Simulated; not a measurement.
# H_i (8-fold void) (−1) in a 72-atom cell of SiO2 (P3_121), part 2 of 2

Aim: the structure, spin and electronic states of H_i (8-fold void) in SiO2 (P3_121) with charge −1. The model is a cell of 72 host atoms with 1 H put in.

Plane-wave PAW DFT, r2SCAN; relaxation and single points of a defect supercell at fixed charge in a uniform background.

So far: Set-up; Geometry, r2SCAN.

## (2) Geometry, r2SCAN (continued)

Level of this step: plane-wave PAW DFT, r2SCAN; relaxation of all atoms of a defect supercell at fixed charge in a uniform background; PAW set soft_1.

Relaxation path:

```csv
step,energy less that of the first step (eV),largest force component (eV/Å)
1,0.0000,4.7376
2,-2.4778,4.1435
3,-4.4559,1.6072
4,-4.9523,0.5223
5,-5.0807,0.6187
6,-5.1774,0.8558
7,-5.3980,1.2864
8,-5.3916,3.6355
9,-5.7106,0.5488
10,-5.8498,0.2574
11,-5.9131,0.1595
12,-5.9241,0.2063
13,-5.9296,0.2413
14,-5.9340,0.0403
15,-5.9340,0.0401
16,-5.9343,0.0215
17,-5.9342,0.0645
18,-5.9345,0.0083
```

Relaxation steps 8, 17 were tried and not accepted.

The atoms that moved most (Å, from the sites as typed, ahead of the random displacement):

```csv
atom,dx,dy,dz,length
H73,0.422,0.315,-0.230,0.575
Si1,-0.377,-0.068,0.133,0.405
O13,0.021,0.115,-0.258,0.284
O18,-0.259,-0.014,0.066,0.267
O54,-0.129,0.043,-0.229,0.266
O7,0.216,0.061,0.141,0.265
Si47,-0.228,0.056,0.118,0.263
O49,-0.192,0.059,0.074,0.214
```

The largest force component ends at 0.0083 eV/Å, within the tolerance of 0.02 eV/Å. The energy fell by 5.93 eV, counted from the randomly displaced start.

Neighbours of H73 at the end:

```csv
atom,distance (Å)
Si1,1.518
O7,2.196
O13,2.232
O5,2.326
O6,2.513
O54,2.522
Si11,2.713
O59,2.776
Si21,2.798
O44,2.820
```

Among the atoms that came to bonding distance: Si1–H73 1.52 Å (from 2.47).

## (3) Single point on the relaxed structure

Defect states can disperse in a cell of this size, so the energy is taken again at a 2×2×2 shifted mesh, on the relaxed structure. This run also reports how far each state near the gap is spread.

The sampling is now a 2×2×2 shifted mesh.

File qm1.point/input.yaml:

```yaml
crystal:
  checkpoint: "../qm1.relax.run"
  host: checkpoint
total_charge: -1
basis:
  ecutwfc: 500
  xc_grid: 2
hamiltonian:
  xc: r2scan
  pseudopotentials: { kind: paw, paw: { folder: soft_1 } }
kpoints:
  mp_grid: { grid: [2, 2, 2], shift: [0.5, 0.5, 0.5] }
scf:
  occupations: { method: fermi_dirac, width: 0.01 }
  max_iter: 100
output:
  forces: true
  eigenvalues: true
  charged_corrections:
    epsilon: [2.49, 2.49, 2.52]
    static_epsilon: [4.64, 4.64, 4.86]
    defect_position: [1.0, 0.173454, 0.083333]
  eigenstates: { localisation: true }
  populations: true
  band_densities: [{ bands: [v1, v1] }, { bands: [c1, c1] }]
  write_density: true
  write_potential: true
  volumetric_format: npy
  elf: true
checkpoint:
  read: "../qm1.relax.run"
  write: "../qm1.point.run"
  compress: false
  write_wavefunctions: false
  write_every: 100000
```

Run with:

```
> dft run input.yaml --threads 4 --pin off --max-ram 15073MiB --backend cpu --events-out ev --progress --plain --runs-dir out
```

Numbers of over 12 decimals in the logs are rounded to 6 here.

The program printed:

```text
[...]
crystal.checkpoint: the structure is that of <dir>, a `relax` run, at its step 18: its result, under r2scan at a charge of -1 e; 73 atoms read, 0 with a starting moment; crystal.structure_sha256 for this input is
[...]
Crystal: 73 atoms, lattice volume = 908.797 Å³
Basis set: ecut = 500 eV, 23025 PW (Γ), exchange–correlation on 144×144×160 points (8 copies of the dense FFT grid, shifted against one another)
Bands: 266, of which v1, the nominal top of the filled ones, is band 193 counted from 1 (192 counted from 0)
Symmetry: 1 space group operations
[...]
k-points: 4 of 8 (time reversal used)
[...]
Stability of the state it starts from, as read at its close in the unpolarized treatment: not read negative (Ritz values of 1 − χ₀K, real part plus size of imaginary part, from 0.99 to 1.3, by its mixing steps under no symmetry)
[...]
SCF iter   4: F=-42730.221094 eV  HF=-42730.221094 eV  |F-HF|=2.02e-8  |Δ(HF+E_count)|=   9.21e-8  Δρ=2.98e-6  dr2=7.51e-8  dr2_τ=3.48e-9  ethr=2.59e-11  ⟨swp⟩=12.2  Hψ=8703  notcnv=0
SCF 1 converged in 4 iterations: F = -42730.221094 eV  dr2 = 7.51e-8
[...]
SCF converged after 4 iterations
Free energy (F): -42730.221094 eV
[...]
Internal energy: -42730.221094 eV  (E = F + TS)
E sigma→0 (E₀):  -42730.221094 eV
Fermi energy:    6.701687 eV
[...]
--- Forces (eV/Å), atoms counted from 1 ---
  atom   1  Si     0.01062035     0.00014778    -0.00901001
  atom   2  Si    -0.00243449    -0.00446389     0.00133826
  [... 3 atoms left out ...]
  atom   6  O     -0.00274536     0.00520948    -0.00374840
  atom   7  O     -0.00812589     0.00224201    -0.00735628
  [... 5 atoms left out ...]
  atom  13  O      0.00154634    -0.00586837     0.01456488
  [... 25 atoms left out ...]
  atom  39  Si     0.00155109    -0.00151400     0.00200597
  [... 3 atoms left out ...]
  atom  43  O     -0.00357953     0.00102671    -0.00271673
  atom  44  O      0.00591446     0.00027633    -0.00199764
  [... 9 atoms left out ...]
  atom  54  O      0.00433242    -0.00191058    -0.00040810
  [... 4 atoms left out ...]
  atom  59  O      0.00077866     0.00425073    -0.00023959
  [... 13 atoms left out ...]
  atom  73  H     -0.01401843    -0.00062915    -0.00054620
  max |Σ_I F_I| component: 2.34e-3 eV/Å
[...]
F Makov-Payne    = n/a  (the rows are of the electrons' constant alone; dft place-levels tells what screens the charge)
[...]
--- Band table (eV) ---
[...]
[... further k-points left out ...]
--- Löwdin populations: 73 sites ---
  site symbol       q [e]
     0     Si      2.4691
     1     Si      2.2029
  [... 3 atoms left out ...]
     5      O      6.7897
     6      O      6.8017
  [... 5 atoms left out ...]
    12      O      6.7984
  [... 25 atoms left out ...]
    38     Si      2.2025
  [... 3 atoms left out ...]
    42      O      6.7964
    43      O      6.7931
  [... 9 atoms left out ...]
    53      O      6.7914
  [... 4 atoms left out ...]
    58      O      6.7913
  [... 13 atoms left out ...]
    72      H      1.2784
  spilling = 0.013653 (of n_electrons = 386.000000)
--- Band densities, each state counted as filled ---
  window                                       electrons  max residual (eV)  cut levels
  bands: [v1, v1]                               2.000000             3.0e-9           0
  bands: [c1, c1]                               2.000000             9.8e-5           0
```

Run time: 2 min. Hardware: 4 threads of Arm Neoverse V1, shared host; peak memory 5.4 GiB; 7.9 min of CPU time.

Under r2SCAN at a 2×2×2 shifted mesh the largest force component on this structure is 0.01 eV/Å.

States next to the filling edge at the first k-point, on the run's own zero (eigenstates.tsv). The participation number counts the atoms that a state is spread over, of 73; bands count from 0.

```csv
spin,band,energy (eV),occupation,participation,largest share on,share
both,187,1.903,2.00,31.2,O41,0.07
both,188,1.957,2.00,24.2,O49,0.12
both,189,2.245,2.00,5.8,O5,0.34
both,190,2.510,2.00,3.3,O18,0.53
both,191,2.885,2.00,3.0,O18,0.54
both,192,4.329,2.00,3.4,H73,0.49
both,193,9.465,0.00,62.6,O70,0.03
both,194,10.132,0.00,53.4,O50,0.04
both,195,10.208,0.00,49.4,O4,0.04
both,196,10.419,0.00,52.9,O58,0.04
both,197,10.861,0.00,59.0,O31,0.03
```

Under r2SCAN at the first k-point of a 2×2×2 shifted mesh, the highest filled state is spread over 3 of 73 atoms, and the lowest empty one, 5.14 eV above it, is spread over 63 of 73 atoms.

Löwdin populations of the atoms near the centre, and their excess over far atoms of the same element, which can also hold differences between inequivalent host sites (the log counts sites from 0):

```csv
atom,distance from the centre (Å),electrons,excess
H73,0.57,1.278,-
Si1,2.07,2.469,0.262
O59,2.33,6.791,-0.005
O44,2.34,6.793,-0.003
Si39,2.41,2.203,-0.005
O6,2.47,6.790,-0.006
O7,2.49,6.802,0.006
O54,2.51,6.791,-0.005
```

Smooth density of the highest filled band in the ac plane at fractional y = 0.173, through the centre, with atoms of O and H within 0.45 Å of it.

Ten steps, logarithmic in the rise over the least value, from '0' (0.00 Å⁻³) to '9' (0.58 Å⁻³), each cell a mean:
```
3432100000000000000000000012
0245410000000000000000000000
2467400000000000000000000000
1124431000000000000000000000
0024431000000000000000000000
0112210000000000000000000000
0000000000000000000000000000
0000000000000000000000000000
0000000000000000000000000000
0000000000000000000000000000
0000000000000000000000000000
0000000000000000000000000000
0000000000000000000000000000
0000000000000000000000000000
0000000000000000000000000000
0000000000000000000000000000
0000000000000000000000000000
0000000000000000000000000000
0000000000000000000000000000
2220033133100000000000000001
5553167564210000000000000123
7886356454210000000000000235
8997512011100000000000000246
7887410000000000000000000135
```
Columns run along a (9.8 Å), rows up along c (10.8 Å). Atoms in or near the plane, at fractional coordinates: O at (0.14, 0.39), O at (0.23, 0.12), O at (0.14, 0.87), O at (0.20, 0.60), O at (0.64, 0.39), O at (0.71, 0.10), O at (0.62, 0.90), O at (0.70, 0.61), H at (0.06, 0.06).

Smooth density of the lowest empty band in the ac plane at fractional y = 0.173, through the centre, with atoms of O and H within 0.45 Å of it.

Ten steps, logarithmic in the rise over the least value, from '0' (0.01 × 1e-2 Å⁻³) to '9' (1.19 × 1e-2 Å⁻³), each cell a mean:
```
2222356542234542234677654433
4101245432245534774567643455
5257523333456634885356544566
4268622444555542442456555555
4324213444433454444566655444
5533334554322455556666654445
5554444555433456666555665455
6655322245666666654333466666
6664257625677777653687256766
6665279945677777763798356777
6666446535667777765454466666
6665555566556677666666665566
6533357775345665334577643456
6368636764346763698456643467
6389835665566763798446655677
6446425666666554465356666666
6542245666665466544566654434
5554445556555567766666653324
4444333344455566666666654333
3322113432345566655333455443
3321006872245566552587335543
5665304761245566542799524543
6776422310234555553466234433
4565345432234555555555554432
```
Columns run along a (9.8 Å), rows up along c (10.8 Å). Atoms in or near the plane, at fractional coordinates: O at (0.14, 0.39), O at (0.23, 0.12), O at (0.14, 0.87), O at (0.20, 0.60), O at (0.64, 0.39), O at (0.71, 0.10), O at (0.62, 0.90), O at (0.70, 0.61), H at (0.06, 0.06).

Valence density in the ac plane at fractional y = 0.173, through the centre, with atoms of O and H within 0.45 Å of it. It is the smooth field of the valence electrons, not physical close to the nuclei.

Values in e/Å³, 13 rows by 16 columns, each cell a mean:
```
0.1 0.4 0.6 0.2 0.2 0.3 0.2 0.1 0.4 1.5 1.0 0.3 0.2 0.2 0.2 0.1
0.5 2.1 2.6 0.4 0.1 0.2 0.3 0.3 0.8 3.0 1.7 0.2 0.1 0.2 0.3 0.2
0.3 0.6 0.7 0.1 0.1 0.3 0.8 0.5 0.2 0.2 0.2 0.0 0.0 0.2 0.6 0.5
0.1 0.0 0.1 0.1 0.1 0.2 0.3 0.2 0.1 0.0 0.0 0.1 0.1 0.1 0.3 0.3
0.0 0.0 0.5 1.9 1.0 0.2 0.1 0.0 0.0 0.0 0.4 1.8 1.0 0.2 0.1 0.0
0.0 0.1 0.6 2.5 1.4 0.2 0.0 0.0 0.0 0.1 0.5 1.9 1.1 0.2 0.0 0.0
0.1 0.2 0.4 0.4 0.3 0.2 0.2 0.1 0.1 0.3 0.5 0.4 0.3 0.2 0.2 0.1
0.4 2.3 2.8 0.5 0.1 0.2 0.3 0.2 0.4 2.5 3.6 0.7 0.1 0.2 0.3 0.2
0.4 1.4 1.5 0.3 0.0 0.1 0.3 0.4 0.4 1.2 1.5 0.3 0.1 0.1 0.5 0.4
0.2 0.1 0.1 0.1 0.1 0.1 0.4 0.5 0.2 0.1 0.1 0.0 0.0 0.2 0.7 0.7
0.1 0.0 0.1 0.9 1.2 0.3 0.1 0.1 0.0 0.0 0.1 0.5 0.4 0.1 0.2 0.1
0.3 0.3 0.4 2.8 3.5 0.6 0.1 0.0 0.0 0.0 0.6 3.5 2.5 0.3 0.1 0.1
0.4 0.5 0.3 0.6 0.5 0.2 0.1 0.0 0.0 0.1 0.3 1.1 0.8 0.2 0.0 0.1
```
Columns run along a (9.8 Å), rows up along c (10.8 Å). Atoms in or near the plane, at fractional coordinates: O at (0.14, 0.39), O at (0.23, 0.12), O at (0.14, 0.87), O at (0.20, 0.60), O at (0.64, 0.39), O at (0.71, 0.10), O at (0.62, 0.90), O at (0.70, 0.61), H at (0.06, 0.06).

From the caveats of place-levels on the r2SCAN run of this state at a 2×2×2 shifted mesh, each cut to its opening words:

- charge −1: its alignment with the host at atomic sites is doubtful: the mean over the far sites moves by -0.0696 eV from their farther parts to their nearer, more than [...]
- charge −1: its displacements don't fall off away from the defect: farther atoms stand 0.089 Å off the host's places

## (4) Outcome

```json
{
  "charge": "−1",
  "total moment": "none, the run has no spin polarisation",
  "energy gained in the first finished relaxation of this state as set up": "5.93 eV, from the start as set up",
  "largest displacement from the places given at the start": "0.58 Å",
  "neighbours of H73": "Si 1.52, O 2.20, O 2.23, O 2.33, O 2.51, O 2.52 Å",
  "correction by place-levels, image charge and alignment (r2SCAN)": "0.36 eV",
  "highest filled state at the first k-point": "spread over 3 of 73 atoms",
  "lowest empty state at the first k-point": "5.14 eV above it, spread over 63 of 73 atoms"
}
```

At charge −1 the cell relaxes by 5.93 eV from its start (a figure that depends in part on that start) in its first finished relaxation; after the last one (r2SCAN) atoms stand up to 0.58 Å from the places given at the start; at the first k-point the highest filled state is spread over 3 of 73 atoms and the lowest empty one lies 5.14 eV above it. place-levels (r2SCAN) holds charge −1 at 0 μB, and puts (0/−1) at 3.83 eV (no change of the lowest state) above the valence top, with a gap of 6.60 eV. The energy fell by 5.934 eV from the randomly displaced start; against the sites as typed, H73 ends farthest off, by 0.58 Å. Against a neutral run at the same places, place-levels reads the difference in charge as narrow (0.79 Å where it is widest against the cell, wide from 1.48 Å); the carrier so read can be that of either run. Keep in mind: r2SCAN makes the gap too small and tends to spread out bound carriers.

[Logs are printed without paths, hosts, clocks, repeated set-up lines and the standing remarks that a program may print on its own settings, such as how far it seeks lower states.]

[Hosts, paths, dates, database ids (printed as entryN), source tags and the programs' standing remarks are cut or masked in the printed files.]

[A defect's name tells the site on which it was built; relaxed atoms can leave that site.]

[For some hosts the program warned that the k-mesh of the response run may be too coarse for force constants and the static dielectric constant; such warnings are not shown here.]
